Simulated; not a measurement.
## CeAlGe: which magnetic order is lowest

Does CeAlGe prefer parallel or opposed moments?

Program: an electronic-structure code. Level of theory: PBE with U = 6 eV on Ce f; plane-wave spin-polarised DFT, collinear, default PAW files, self-consistent single point. Results are calculated unless marked as measured.

## Step 1: The structure

The structure is tetragonal, space group I4_1md (No. 109). Conventional cell: a = 4.270 Å, b = 4.270 Å, c = 14.866 Å, α = 90.00°, β = 90.00°, γ = 90.00°. Nearest to Ce lie 6 Ge at 3.26 to 3.28 Å and 6 Al at 3.27 Å. Nearest to Al lie 3 Ge at 2.46 to 2.48 Å and 6 Ce at 3.27 Å. Nearest to Ge lie 3 Al at 2.46 to 2.48 Å and 6 Ce at 3.26 to 3.28 Å. Farther neighbours are not listed.

## Step 2: Run 1 (ferro ++)

The density is converged from the given moments; the state reached depends on that start.

All moments start parallel, the simplest order.

The input, input.yaml:

```yaml
crystal:
  lattice:
    - [-2.135036255, 2.135036255, 7.43306395]
    - [2.135036255, -2.135036255, 7.43306395]
    - [2.135036255, 2.135036255, -7.43306395]
  atoms:
    - { symbol: Ce, position: [0.58183096, 0.58183096, 0.0], spin: 1.0 }
    - { symbol: Ce, position: [0.33183096, 0.83183096, 0.5], spin: 1.0 }
    - { symbol: Al, position: [0.16543332, 0.16543332, 0.0] }
    - { symbol: Al, position: [0.91543332, 0.41543332, 0.5] }
    - { symbol: Ge, position: [0.99973572, 0.99973572, 0.0] }
    - { symbol: Ge, position: [0.74973572, 0.24973572, 0.5] }
magnetization:
  spin_polarized: true
kpoints:
  mp_grid: { grid: [12, 12, 12] }
hamiltonian:
  xc: pbe
  hubbard: { sites: [{ species: Ce, l: f, u_eff: 6.0 }] }
scf:
  occupations: { method: fermi_dirac, width: 0.05 }
checkpoint:
  write: ground.run
  compress: false
  write_wavefunctions: false
  write_every: 100000
```

Command:

```sh
dft run input.yaml --threads 4 --pin off --max-ram 8192MiB --backend cpu --events-out ev --progress --plain --runs-dir out
```

Then come: run 2 (antiferro +−); run 3 (antiferro q=(0,0,1/2) +−+−); order 4, typed as antiferro q=(0,1/2,0) +−−+; energies of the orders. Settings of the main run: cutoff 420 eV, 12×12×12 k-mesh, Fermi-Dirac occupations, smearing width 0.05 eV, start orbitals atoms.

In doubt: a part-filled 4f shell, where there is one, can sit in one of many states (in some of the runs), so energies may not be the lowest and differences between runs may mislead; couplings from runs with rigid moments are approximate, which bears on exchange couplings and what follows from them; derivatives with an open 4f shell can jump between states (in some of the runs), which bears on exchange couplings and what follows from them.

**Question.** What will these runs give for the largest site moment in that state and net moment a cell in that state?

The site moments add up to 1.96 μB, near the cell's 2.02 μB; the rest lies between the atoms. Symmetry leaves 3 kinds of site among the 6 atoms, and equivalent atoms carry values of equal size. Of the runs that finished, the ferromagnetic state from the start «ferro ++» lies lowest, with moments up to 0.990 μB, 0.45 meV a magnetic atom below the next, an antiferromagnetic state.

| Item | Value |
| --- | --- |
| lowest state found | ferromagnetic (started as ferro ++) |
| largest site moment in that state | 0.990 μB |
| net moment a cell in that state | 2.02 μB |
| next state | antiferromagnetic, 0.448 meV a magnetic atom higher |

The two lowest states lie so close that the mesh, the functional or spin–orbit coupling could swap them. The moments on Ce change by no more than 1 % between the orders, so they keep their size. A coupling run on the lowest state with moments reads a negative rotation (-0.13 meV a cell at q = (0.06, -0.12, 0.12) of its cell, a point of a coarse mesh), so another order, collinear or not, may lie lower; for orders in the ranking the self-consistent energies outweigh this reading. Not in the ranking, since the run did not finish: «antiferro q=(0,0,1/2) +−+−» and «antiferro q=(0,1/2,0) +−−+».

Wall times in the study that this comes from, which may hold more runs than are used here (PBE+U, spin-polarised, CeAlGe, cutoff 420 eV), all on 4 threads of Arm Neoverse V2, shared host:

| run | atoms | k-mesh | runs | wall time |
| --- | --- | --- | --- | --- |
| SCF | 6 | 12×12×12 | 2 | 3 to 3.4 min each |
| SCF (stopped at its time limit) | 12 | 12×12×6 | 1 | 4.3 min |
| SCF (stopped at its time limit) | 12 | 12×6×12 | 1 | 4.3 min |
| SCF, exchange couplings and bands, from a saved state | 6 | 12×12×12 | 1 | 11 min |

Each time is that of one step. Some steps read the files of earlier runs, which need not all be listed here.

[Logs and program files are shortened in this print: banners, set-up blocks, solver, clock and traceback lines can be left out without a mark of their own.]

[Logs are printed without paths, hosts, clocks, repeated set-up lines and the standing remarks that a program may print on its own settings, such as how far it seeks lower states.]

[Hosts, paths, dates, database ids (printed as entryN), source tags and the programs' standing remarks are cut or masked in the printed files.]

[Where a cell is said to come from a database of computed structures, the database is the Materials Project.]
